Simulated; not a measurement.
## Collinear magnetic orders of CoPdO2

A self-consistent run ends on one state, which hangs on the start. Several orders of CoPdO2 are therefore started and their energies compared.

Calculated with an electronic-structure code; PBEsol with U = 3.5 eV on Co d; plane-wave spin-polarised DFT, collinear, PAW, self-consistent single point; PAW set soft_1.

## Step 1: Set-up

The structure is trigonal, space group R-3m (No. 166). The conventional cell has a = 2.845 Å, b = 2.845 Å, c = 17.880 Å, α = 90.00°, β = 90.00°, γ = 120.00°. Nearest to Co lie 6 O at 1.91 Å. Nearest to Pd lie 2 O at 2.01 Å. O has 3 Co at 1.91 Å and 1 Pd at 2.01 Å nearest. Farther neighbours and most contacts between anions are not listed.

## Step 2: Start 1: ferro +

The density is converged from the given moments; the state reached depends on that start.

All moments start parallel, the simplest order.

The input, input.yaml:

```yaml
crystal:
  lattice:
    - [1.4224995077, 0.8212804737, 5.96]
    - [-1.4224995077, 0.8212804737, 5.96]
    - [0.0, -1.6425609474, 5.96]
  atoms:
    - { symbol: Co, position: [0.5, 0.5, 0.5], spin: 3.0 }
    - { symbol: Pd, position: [0.0, 0.0, 0.0] }
    - { symbol: O, position: [0.11215, 0.11215, 0.11215] }
    - { symbol: O, position: [0.88785, 0.88785, 0.88785] }
magnetization:
  spin_polarized: true
kpoints:
  mp_grid: { grid: [12, 12, 12] }
hamiltonian:
  xc: pbesol
  hubbard: { sites: [{ species: Co, l: d, u_eff: 3.5 }] }
  pseudopotentials: { kind: paw, paw: { folder: soft_1 }, xc_functional: pbe }
scf:
  occupations: { method: fermi_dirac, width: 0.05 }
checkpoint:
  write: ground.run
  compress: false
  write_wavefunctions: false
  write_every: 100000
output:
  write_density: true
  write_potential: true
  elf: true
  volumetric_format: npy
```

Run with:

```console
$ dft run input.yaml --threads 4 --pin off --max-ram 8192MiB --backend cpu --events-out ev --progress --plain --runs-dir out
```

Numbers of over 12 decimals in the logs are rounded to 6 here.

Log:

```text
basis.fft_grid_basis auto: the FFT boxes are laid along the combinations [[1, -1, 0], [0, 1, 0], [0, -1, 1]] of the cell's own vectors, 2.845, 6.182 and 2.845 Å long. The dense box has 20×45×20 points. Along the cell's own vectors, as sized, it would have 45×45×45, 5.06 times as many. Of the 12 symmetry operations that the crystal satisfies within crystal.symmetry.tolerance (time reversal apart; of a slab, those that [...]
Co: projections on atomic orbitals take those of the free atom [Ne] 3s2 3p6 3d7 4s2, of charge +0.00 (hamiltonian.pseudopotentials.projection_atoms); the dataset's partial waves leave at most 1.3e-6 of an orbital's norm unspanned inside its sphere
Pd: projections on atomic orbitals take those of the free atom [Ar 3d10] 4s2 4p6 4d10, of charge +0.00 (hamiltonian.pseudopotentials.projection_atoms); the dataset's partial waves leave at most 9.2e-6 of an orbital's norm unspanned inside its sphere
O: projections on atomic orbitals take those of the free atom [He] 2s2 2p4, of charge +0.00 (hamiltonian.pseudopotentials.projection_atoms); the dataset's partial waves leave at most 1.9e-8 of an orbital's norm unspanned inside its sphere
Engine: dft, aarch64-unknown-linux-gnu
Pseudopotentials: kind: paw
Pseudopotential: Co, paw, valence charge 17, recommended cutoff 420 eV (normal), soft_1/Co.paw
Pseudopotential: Pd, paw, valence charge 18, recommended cutoff 420 eV (normal), soft_1/Pd.paw
Pseudopotential: O, paw, valence charge 6, recommended cutoff 420 eV (normal), soft_1/O.paw
Functional definition: PBEsol
  exchange = pbesol_x
  correlation = pbesol_c
Crystal: 4 atoms, lattice volume = 41.777 Å³
Basis set: ecut = 420 eV, 829 PW (Γ), FFT grids on a1−a2, a2, −a2+a3
Bands: 30, of which v1, the nominal top of the filled ones, is band 24 counted from 1 (23 counted from 0)
Symmetry: 12 space group operations
Space group: R-3m (ITA 166), of the structure as read, at distance tolerance 3.5e-5 Å
Magnetic group: BNS 166.97 (UNI 1327), of the structure as read, at distance tolerance 3.5e-5 Å
k-points: 189 of 1728
Non-local potential: Co, projectors of the file, l = 0: 3, l = 1: 2, l = 2: 3, l = 3: 1
Non-local potential: Pd, projectors of the file, l = 0: 2, l = 1: 2, l = 2: 2, l = 3: 1
Non-local potential: O, projectors of the file, l = 0: 2, l = 1: 2, l = 2: 1
PAW form: soft (Blöchl's): semilocal exchange-correlation on the pseudo side does not see the compensation charge
PAW frozen core: Co, regenerated for the run's functional, and the local potential with it (the file was generated under x = pbe(κ = 0.804, μ = 0.219515), c = pbe(β = 0.066725))
PAW frozen core: Pd, regenerated for the run's functional, and the local potential with it (the file was generated under x = pbe(κ = 0.804, μ = 0.219515), c = pbe(β = 0.066725))
PAW frozen core: O, regenerated for the run's functional, and the local potential with it (the file was generated under x = pbe(κ = 0.804, μ = 0.219515), c = pbe(β = 0.066725))
PAW one-centre angular grid: Co, 590 points (default); XC on 64 Gauss nodes
PAW one-centre angular grid: Pd, 590 points (default); XC on 64 Gauss nodes
PAW one-centre angular grid: O, 110 points (default); XC on 64 Gauss nodes
Initial density: superposition of atomic densities (chi_scale 0.1, normalization cell, long waves kept (reshape's long-wave potential 0.31 eV rms))
Starting moments: Σ|m| = 3 μB on 1 of 4 sites
Initial wavefunctions: pseudopotential atomic-orbital guess
Functional: x = pbesol(κ = 0.804, μ = 0.123457), c = pbesol(β = 0.046)
SCF iter   1: F=—  HF=-13124.116196 eV  |F-HF|=—  |Δ(HF+E_count)|=         —  Δρ=4.00e-1 (↑1.49e-1 ↓4.00e-1)  dr2=1.69e2  dr2_m=9.99e0  M=0.687 μB ∫|m|=1.008 μB  β_m=0.30  ethr=3.10e-3  ⟨swp⟩=5.5  Hψ=40733  notcnv=0
preconditioner: auto → Kerker (q_TF=auto, 2.782 Å⁻¹)  [metal: Δε(μ)=0.002 eV  Ē_g=12.492 eV  σ=0.050 eV  W_gap=0.01  n_scr=16 (ndim 8)  ℏωp=32.0 eV  f_vac=0.000  D(μ)=3.51/eV (n_scr^D=42)]
spin=Collinear: Kerker preconditioning applied to the charge; magnetization (m = ρ↑ − ρ↓) channel mixes plain (no charge-response kernel on spin).
SCF iter   2: F=—  HF=-13119.916554 eV  |F-HF|=—  |Δ(HF+E_count)|=    4.20e0  Δρ=1.87e-1 (↑1.27e-1 ↓1.87e-1)  dr2=3.58e1  dr2_m=5.00e-1  M=2.653 μB ∫|m|=2.688 μB  β_m=1.00  ethr=3.10e-3  ⟨swp⟩=4.0  Hψ=30028  notcnv=0  defer=219
SCF iter   3: F=—  HF=-13116.356503 eV  |F-HF|=—  |Δ(HF+E_count)|=    3.56e0  Δρ=6.39e-2 (↑6.39e-2 ↓5.87e-2)  dr2=1.11e0  dr2_m=9.75e-1  M=1.786 μB ∫|m|=1.955 μB  β_m=0.30  ethr=3.10e-3  ⟨swp⟩=3.0  Hψ=26016  notcnv=0  defer=279
SCF iter   4: F=—  HF=-13116.446767 eV  |F-HF|=—  |Δ(HF+E_count)|=   9.03e-2  Δρ=7.24e-2 (↑5.13e-2 ↓7.24e-2)  dr2=1.04e0  dr2_m=1.26e0  M=1.366 μB ∫|m|=1.718 μB  β_m=0.30  ethr=2.36e-3  ⟨swp⟩=2.0  Hψ=16213  notcnv=0  defer=289
SCF iter   5: F=—  HF=-13116.790363 eV  |F-HF|=—  |Δ(HF+E_count)|=   3.44e-1  Δρ=4.88e-2 (↑4.88e-2 ↓3.82e-2)  dr2=2.71e0  dr2_m=2.95e-2  M=1.864 μB ∫|m|=2.107 μB  β_m=1.00  ethr=2.22e-3  ⟨swp⟩=2.7  Hψ=19021  notcnv=0  defer=290
SCF iter   6: F=—  HF=-13116.822618 eV  |F-HF|=—  |Δ(HF+E_count)|=   3.23e-2  Δρ=8.75e-2 (↑3.65e-2 ↓8.75e-2)  dr2=2.27e0  dr2_m=1.34e0  M=0.832 μB ∫|m|=1.500 μB  β_m=0.30  ethr=2.22e-3  ⟨swp⟩=2.0  Hψ=16475  notcnv=0  defer=283
SCF iter   7: F=—  HF=-13116.960196 eV  |F-HF|=—  |Δ(HF+E_count)|=   1.38e-1  Δρ=6.69e-2 (↑5.14e-2 ↓6.69e-2)  dr2=2.55e-1  dr2_m=1.31e0  M=0.571 μB ∫|m|=1.341 μB  β_m=0.30  ethr=2.22e-3  ⟨swp⟩=2.0  Hψ=14674  notcnv=0  defer=311
SCF iter   8: F=—  HF=-13117.252366 eV  |F-HF|=—  |Δ(HF+E_count)|=   2.92e-1  Δρ=8.15e-2 (↑4.58e-2 ↓8.15e-2)  dr2=1.02e0  dr2_m=1.48e0  M=0.208 μB ∫|m|=1.158 μB  β_m=0.30  ethr=5.44e-4  ⟨swp⟩=2.0  Hψ=14042  notcnv=0  defer=331
SCF iter   9: F=—  HF=-13117.427952 eV  |F-HF|=—  |Δ(HF+E_count)|=   1.76e-1  Δρ=6.25e-2 (↑4.26e-2 ↓6.25e-2)  dr2=2.92e-1  dr2_m=1.04e0  M=0.154 μB ∫|m|=1.002 μB  β_m=0.30  ethr=5.44e-4  ⟨swp⟩=1.6  Hψ=13725  notcnv=0  defer=330
SCF iter  10: F=—  HF=-13117.588481 eV  |F-HF|=—  |Δ(HF+E_count)|=   1.61e-1  Δρ=4.84e-2 (↑3.74e-2 ↓4.84e-2)  dr2=1.22e-1  dr2_m=6.97e-1  M=0.146 μB ∫|m|=0.875 μB  β_m=0.30  ethr=5.44e-4  ⟨swp⟩=2.0  Hψ=13338  notcnv=0  defer=340
[...]
spin-set hold released at iteration 13 (site moments contracting): the magnetisation degrees of freedom join the quasi-Newton model from the next iteration; the mixer history was flushed
[...]
SCF 1 converged in 26 iterations: F = -13117.948308 eV  dr2 = 2.40e-11
  greatest PAW one-centre occupation: 1.000 electrons in one spin orbital (limit 2), on the Co atom at site 0 (counted from 0), in its partial waves of l = 1
Initial density: read from a saved state, or passed on in memory by an earlier SCF of this step, an earlier step, the calling program or the single point that the run made first
Starting moments: Σ|m| = 3 μB on 1 of 4 sites; this step starts from the density that it was given
Initial wavefunctions: those read from a saved state, or passed on in memory by an earlier step or the calling program
[...]
preconditioner: auto → Kerker (q_TF=auto, 2.782 Å⁻¹)  [metal: Δε(μ)=0.009 eV  Ē_g=11.967 eV  σ=0.050 eV  W_gap=0.05  n_scr=16 (ndim 8)  ℏωp=32.0 eV  f_vac=0.007  D(μ)=1.51/eV (n_scr^D=4)]
spin=Collinear: Kerker preconditioning applied to the charge; magnetization (m = ρ↑ − ρ↓) channel mixes plain (no charge-response kernel on spin).
[...]
an SCF towards Hund's moment on open shells that bore less, with the run's symmetry operations kept, reached no lower state that the run goes on to. This is no proof of a minimum
Symmetry: 1 space group operations
k-points: 868 of 1728 (time reversal used)
[...]
preconditioner: auto → Kerker (q_TF=auto, 2.782 Å⁻¹)  [metal: Δε(μ)=0.001 eV  Ē_g=12.491 eV  σ=0.050 eV  W_gap=0.00  n_scr=16 (ndim 8)  ℏωp=32.0 eV  f_vac=0.000  D(μ)=3.53/eV (n_scr^D=42)]
spin=Collinear: Kerker preconditioning applied to the charge; magnetization (m = ρ↑ − ρ↓) channel mixes plain (no charge-response kernel on spin).
[...]
SCF iter  12: F=—  HF=-13118.011833 eV  |F-HF|=—  |Δ(HF+E_count)|=   1.78e-1  Δρ=4.43e-2 (↑4.43e-2 ↓1.52e-2)  dr2=1.07e0  dr2_m=8.86e-2  M=0.032 μB ∫|m|=0.366 μB  β_m=0.73  ethr=1.72e-4  ⟨swp⟩=2.9  Hψ=107290  notcnv=0  defer=2048  recentre
SCF iter  13: F=—  HF=-13118.014797 eV  |F-HF|=—  |Δ(HF+E_count)|=   2.96e-3  Δρ=3.54e-2 (↑1.78e-2 ↓3.54e-2)  dr2=9.62e-1  dr2_m=3.07e-2  M=0.106 μB ∫|m|=0.455 μB  β_m=0.72  ethr=1.72e-4  ⟨swp⟩=3.0  Hψ=117144  notcnv=0  defer=2393
SCF iter  14: F=—  HF=-13117.955886 eV  |F-HF|=—  |Δ(HF+E_count)|=   5.89e-2  Δρ=1.43e-2 (↑1.43e-2 ↓5.91e-3)  dr2=1.51e-1  dr2_m=9.31e-3  M=0.022 μB ∫|m|=0.186 μB  β_m=0.72  ethr=1.72e-4  ⟨swp⟩=3.0  Hψ=115800  notcnv=0  defer=2165
SCF iter  15: F=—  HF=-13117.944911 eV  |F-HF|=—  |Δ(HF+E_count)|=   1.10e-2  Δρ=3.56e-3 (↑3.56e-3 ↓2.15e-3)  dr2=2.85e-3  dr2_m=2.69e-3  M=0.019 μB ∫|m|=0.118 μB  β_m=0.80  ethr=1.72e-4  ⟨swp⟩=2.0  Hψ=73358  notcnv=0  defer=2195
SCF iter  16: F=—  HF=-13117.949088 eV  |F-HF|=—  |Δ(HF+E_count)|=   4.18e-3  Δρ=3.85e-3 (↑2.25e-3 ↓3.85e-3)  dr2=1.06e-2  dr2_m=3.27e-4  M=0.010 μB ∫|m|=0.045 μB  β_m=0.80  ethr=6.07e-6  ⟨swp⟩=2.3  Hψ=95200  notcnv=0  defer=2190
an SCF from ferromagnetic starting moments (3.00, 0.00, 0.00, 0.00 Bohr magnetons, atom by atom) was given up at its iteration 16, no further under the state that the run had reached than its residuals left open, since its moments had collapsed: that state stands; the SCF set out from the atoms and, under a Hubbard term, can stand on another filling of the shells than the run's state, so that by this SCF it is not known whether that order lies lower
Symmetry: 6 space group operations
k-points: 294 of 1728
iter 1 solved again at ethr=2.13e-10 eV; its pass at ethr=2.13e-6 eV (dr2=2.18e-7 eV) is discarded
SCF iter   1: F=—  HF=-13117.948308 eV  |F-HF|=—  |Δ(HF+E_count)|=         —  Δρ=2.37e-7 (↑2.37e-7 ↓1.45e-7)  dr2=2.45e-11  dr2_m=7.54e-12  M=-0.000 μB ∫|m|=0.000 μB  ethr=2.13e-10  ⟨swp⟩=1.3  Hψ=156374  notcnv=0
eigensolver tolerance schedule: the retry pair's looser diagonalisation over-reported the residual by 8887.08 of it (diagonalisation noise at an unbounded share of the residual, at the tolerance the schedule requests for it); recorded, not acted on — ethr = c·dr2/N_el stays at c = 1.0e-1
spin=Collinear: Kerker preconditioning applied to the charge; magnetization (m = ρ↑ − ρ↓) channel mixes plain (no charge-response kernel on spin).
SCF iter   2: F=—  HF=-13117.949374 eV  |F-HF|=—  |Δ(HF+E_count)|=   1.07e-3  Δρ=8.54e-3 (↑8.54e-3 ↓8.54e-3)  dr2=1.19e-1  dr2_m=3.59e-4  M=0.000 μB ∫|m|=0.091 μB  ethr=2.13e-6  ⟨swp⟩=1.0  Hψ=76076  notcnv=0
SCF iter   3: F=—  HF=-13117.948528 eV  |F-HF|=—  |Δ(HF+E_count)|=   8.47e-4  Δρ=1.26e-3 (↑1.26e-3 ↓1.26e-3)  dr2=2.32e-3  dr2_m=8.26e-7  M=-0.000 μB ∫|m|=0.006 μB  ethr=2.13e-6  ⟨swp⟩=1.0  Hψ=48620  notcnv=0
SCF iter   4: F=—  HF=-13117.948306 eV  |F-HF|=—  |Δ(HF+E_count)|=   2.22e-4  Δρ=9.32e-5 (↑9.32e-5 ↓9.32e-5)  dr2=1.36e-5  dr2_m=9.17e-8  M=-0.000 μB ∫|m|=0.002 μB  ethr=2.13e-6  ⟨swp⟩=1.0  Hψ=39744  notcnv=0
an SCF along what the orbitals of the run's state read of its open shells (or to have them read: on a GPU, or by another smearing), with 6 of the crystal's symmetry operations given up (294 k-points in place of 189), reached no lower state that the run goes on to. This is no proof of a minimum
WARN: the starting moments were not kept: the SCF closed with an absolute magnetisation of 8.6e-6 μB, where they sum to 3 μB in size (1 site). That is at most 0.1 of that sum. Measured as dr2_m measures the in/out step, that magnetisation stands 5.4e-11 eV from none, at or under the dr2_threshold of 1.0e-7 eV: it is no larger than a step whose dr2_m would equal this threshold. The system may hold no moment; this SCF  [...]
SCF converged after 26 iterations
Magnetization: -0.0000 μB (23.5000 up, 23.5000 down)
Absolute magnetization: 0.0000 μB (∫|ρ↑−ρ↓|, with the PAW one-centre terms)
Spin contamination: 0.0000 ħ² per cell (⟨S²⟩ above its minimum at these occupations)
Per-site moments (μB) at R_I (Å): [(-3.270858695316778e-7, 0.787881), (-9.302826111765551e-7, 0.827162), (3.25683721031394e-7, 0.787881), (3.256837212400201e-7, 0.787881)]
Free energy (F): -13117.948308 eV
Harris-Foulkes:  -13117.948308 eV  (|F-HF|=3.64e-12)
Internal energy: -13117.936926 eV  (E = F + TS)
E sigma→0 (E₀):  -13117.942617 eV
Entropy (-TS):   -0.011381 eV (-2.845 meV/atom)
Fermi energy:    14.220766 eV
--- Per-component energies (eV) ---
  E_band       = -522.973389
  E_kinetic    = 1071.664462
  E_local      = -5949.418446  (includes V_loc(G=0)·N_el)
  E_nonlocal   = 914.145949
  E_hartree    = 2490.855462
  E_xc         = -368.409470
  E_vxc        = -471.604291  (∫ρ·V_xc dr)
  E_hubbard    = 1.779319  (on-site DFT+U / exact-exchange correction)
  E_vhub       = -9.364699  (the Hubbard potential's part of the band-sum identity)
  E_paw        = -5594.439347  (= ΣΔE_a)
  E_vpaw       = -1060.108775  (= ΣTr[D̂ρ^β])
  E_aug_tail   = 0.001754  (compensation charges beyond the density's cutoff)
  E_ewald      = -5684.678129
  E_core_change = 0.561521  (= ΣΔE_core)
  E_smearing   = -0.011381  (= −TS)
  E_closure    = -0.000000  (closes the sum)
  Σ components = -13117.948308   (vs F -13117.948308, Δ=0.00e0)
--- Band table (eV; the first three rows and the last of 378) ---
  k-point 0 ↑: bands = [... 20 lower, 11.6470, 12.0090, 12.7097, 12.7097, 16.5275, 16.5275, 17.0359, 20.5542, ... 2 higher]
  k-point 1 ↑: bands = [... 20 lower, 11.8282, 12.0823, 12.6111, 12.7840, 16.3474, 16.4793, 17.1626, 20.9097, ... 2 higher]
  k-point 2 ↑: bands = [... 20 lower, 12.1063, 12.1456, 12.4824, 12.9582, 15.9835, 16.3651, 17.4311, 21.7806, ... 2 higher]
  k-point 188 ↓: bands = [... 20 lower, 11.6214, 12.5523, 13.4862, 13.4862, 16.2588, 16.2588, 18.3069, 19.3906, ... 2 higher]
Occupation matrices written to <dir>
```

The job ended after 2.3 min (4 threads of Arm Neoverse V2, shared host; peak memory 2.3 GiB).

In the SCF lines HF is the Harris–Foulkes energy and dr2 the Hartree energy of the density residual, in eV; the loop may stop once dr2 is under the threshold and the program's other checks hold. Hψ counts applications of the Hamiltonian.

The site moment vanishes on all atoms.

The run ends non-magnetic by the rule used here (no moment over 0.15 μB; the largest is 0.000).

Valence density in the ac plane of the conventional cell at fractional y = 0.000, with atoms of Co and Pd and O within 0.2 Å of it. It is the smooth field of the valence electrons, not physical close to the nuclei.

Values in e/Å³, 24 rows by 14 columns, each cell a mean:
```
 9  7  5  2  1  0  0  0  0  0  1  3  6  8
 1  1  1  0  0  0  0  0  0  0  0  1  1  1
 7  6  3  1  1  0  0  0  0  0  1  2  4  6
 2  2  1  1  0  1  1  1  1  0  1  1  1  2
 0  0  0  0  0  1  1  1  1  1  0  0  0  0
 0  0  0  0  0  0  1  1  1  0  0  0  0  0
 0  0  0  0  0  0  0  0  0  0  0  0  0  0
 0  0  0  0  1  1  1  1  1  1  0  0  0  0
 0  0  0  0  0  1  1  1  1  1  0  0  0  0
 0  0  0  0  0  0  0  0  0  0  0  0  0  0
 1  1  0  0  0  0  1  1  1  0  0  0  0  1
26 18  7  2  1  0  0  0  0  0  1  3  9 20
16 11  5  1  1  0  0  0  0  0  1  2  6 12
 0  0  0  0  0  0  0  0  0  0  0  0  0  0
 0  0  0  0  0  0  0  0  0  0  0  0  0  0
 0  0  0  0  1  1  1  1  1  1  0  0  0  0
 0  0  0  0  0  1  1  1  1  1  0  0  0  0
 0  0  0  0  0  0  0  0  0  0  0  0  0  0
 0  0  0  0  0  0  1  1  1  0  0  0  0  0
 0  0  0  0  0  1  1  1  1  1  0  0  0  0
 3  3  2  1  1  0  1  1  1  0  1  1  2  3
 6  5  3  1  1  0  0  0  0  0  1  2  3  5
 1  1  1  1  0  0  0  0  0  0  0  1  1  1
12 10  7  3  1  0  0  0  0  1  2  4  8 11
```
Columns run along a (2.8 Å), rows up along c (17.9 Å), edges of the conventional cell, whose origin can differ from the input's. Atoms in or near the plane, at fractional coordinates: Co at (0.00, 0.50), Pd at (0.00, 0.00), O at (0.00, 0.11), O at (0.00, 0.89).

ELF in the ac plane of the conventional cell at fractional y = 0.000, with atoms of Co and Pd and O within 0.2 Å of it. It is the smooth field of the valence electrons, not physical close to the nuclei.

Values, 24 rows by 14 columns, each cell a mean:
```
0.27 0.31 0.38 0.40 0.33 0.24 0.18 0.17 0.19 0.25 0.35 0.40 0.37 0.30
0.51 0.50 0.46 0.37 0.24 0.14 0.08 0.06 0.09 0.16 0.28 0.39 0.47 0.50
0.52 0.63 0.75 0.75 0.55 0.29 0.13 0.09 0.15 0.33 0.62 0.77 0.74 0.61
0.55 0.56 0.52 0.40 0.24 0.17 0.19 0.21 0.19 0.17 0.28 0.43 0.53 0.56
0.08 0.08 0.09 0.13 0.20 0.26 0.30 0.31 0.29 0.23 0.17 0.11 0.09 0.08
0.02 0.03 0.07 0.16 0.31 0.44 0.53 0.57 0.52 0.41 0.26 0.12 0.05 0.03
0.07 0.07 0.09 0.11 0.14 0.18 0.20 0.21 0.20 0.17 0.13 0.10 0.08 0.07
0.19 0.19 0.19 0.22 0.27 0.32 0.36 0.37 0.35 0.31 0.25 0.20 0.19 0.19
0.17 0.17 0.17 0.20 0.25 0.29 0.32 0.33 0.32 0.28 0.23 0.19 0.17 0.17
0.06 0.06 0.07 0.11 0.16 0.21 0.24 0.25 0.23 0.19 0.13 0.09 0.07 0.06
0.21 0.18 0.14 0.19 0.32 0.46 0.56 0.59 0.54 0.43 0.26 0.15 0.14 0.19
0.60 0.50 0.36 0.25 0.19 0.20 0.24 0.25 0.23 0.19 0.19 0.27 0.39 0.54
0.52 0.43 0.30 0.21 0.19 0.26 0.33 0.36 0.32 0.25 0.20 0.23 0.32 0.45
0.14 0.13 0.11 0.16 0.29 0.43 0.53 0.55 0.51 0.41 0.27 0.15 0.12 0.13
0.07 0.08 0.09 0.11 0.14 0.18 0.20 0.21 0.20 0.17 0.14 0.10 0.08 0.08
0.19 0.19 0.19 0.21 0.26 0.32 0.35 0.36 0.35 0.31 0.25 0.21 0.19 0.19
0.17 0.17 0.17 0.19 0.24 0.29 0.33 0.34 0.32 0.28 0.23 0.19 0.17 0.17
0.05 0.05 0.06 0.10 0.15 0.20 0.24 0.25 0.23 0.19 0.14 0.09 0.06 0.05
0.02 0.03 0.07 0.16 0.31 0.45 0.56 0.59 0.54 0.44 0.29 0.15 0.07 0.03
0.14 0.14 0.13 0.13 0.15 0.19 0.23 0.24 0.22 0.19 0.15 0.13 0.13 0.14
0.60 0.64 0.64 0.53 0.33 0.19 0.18 0.19 0.17 0.21 0.38 0.57 0.64 0.62
0.58 0.66 0.75 0.72 0.53 0.28 0.11 0.07 0.13 0.32 0.59 0.74 0.74 0.64
0.39 0.39 0.36 0.30 0.21 0.14 0.09 0.08 0.10 0.15 0.23 0.32 0.37 0.39
0.26 0.30 0.38 0.42 0.35 0.26 0.20 0.19 0.21 0.27 0.38 0.42 0.37 0.29
```
Columns run along a (2.8 Å), rows up along c (17.9 Å), edges of the conventional cell, whose origin can differ from the input's. Atoms in or near the plane, at fractional coordinates: Co at (0.00, 0.50), Pd at (0.00, 0.00), O at (0.00, 0.11), O at (0.00, 0.89).

[end of part 1 of 2]

[Logs and program files are shortened in this print: banners, set-up blocks, solver, clock and traceback lines can be left out without a mark of their own.]

[Logs are printed without paths, hosts, clocks, repeated set-up lines and the standing remarks that a program may print on its own settings, such as how far it seeks lower states.]

[Hosts, paths, dates, database ids (printed as entryN), source tags and the programs' standing remarks are cut or masked in the printed files.]

[Where a cell is said to come from a database of computed structures, the database is the Materials Project.]
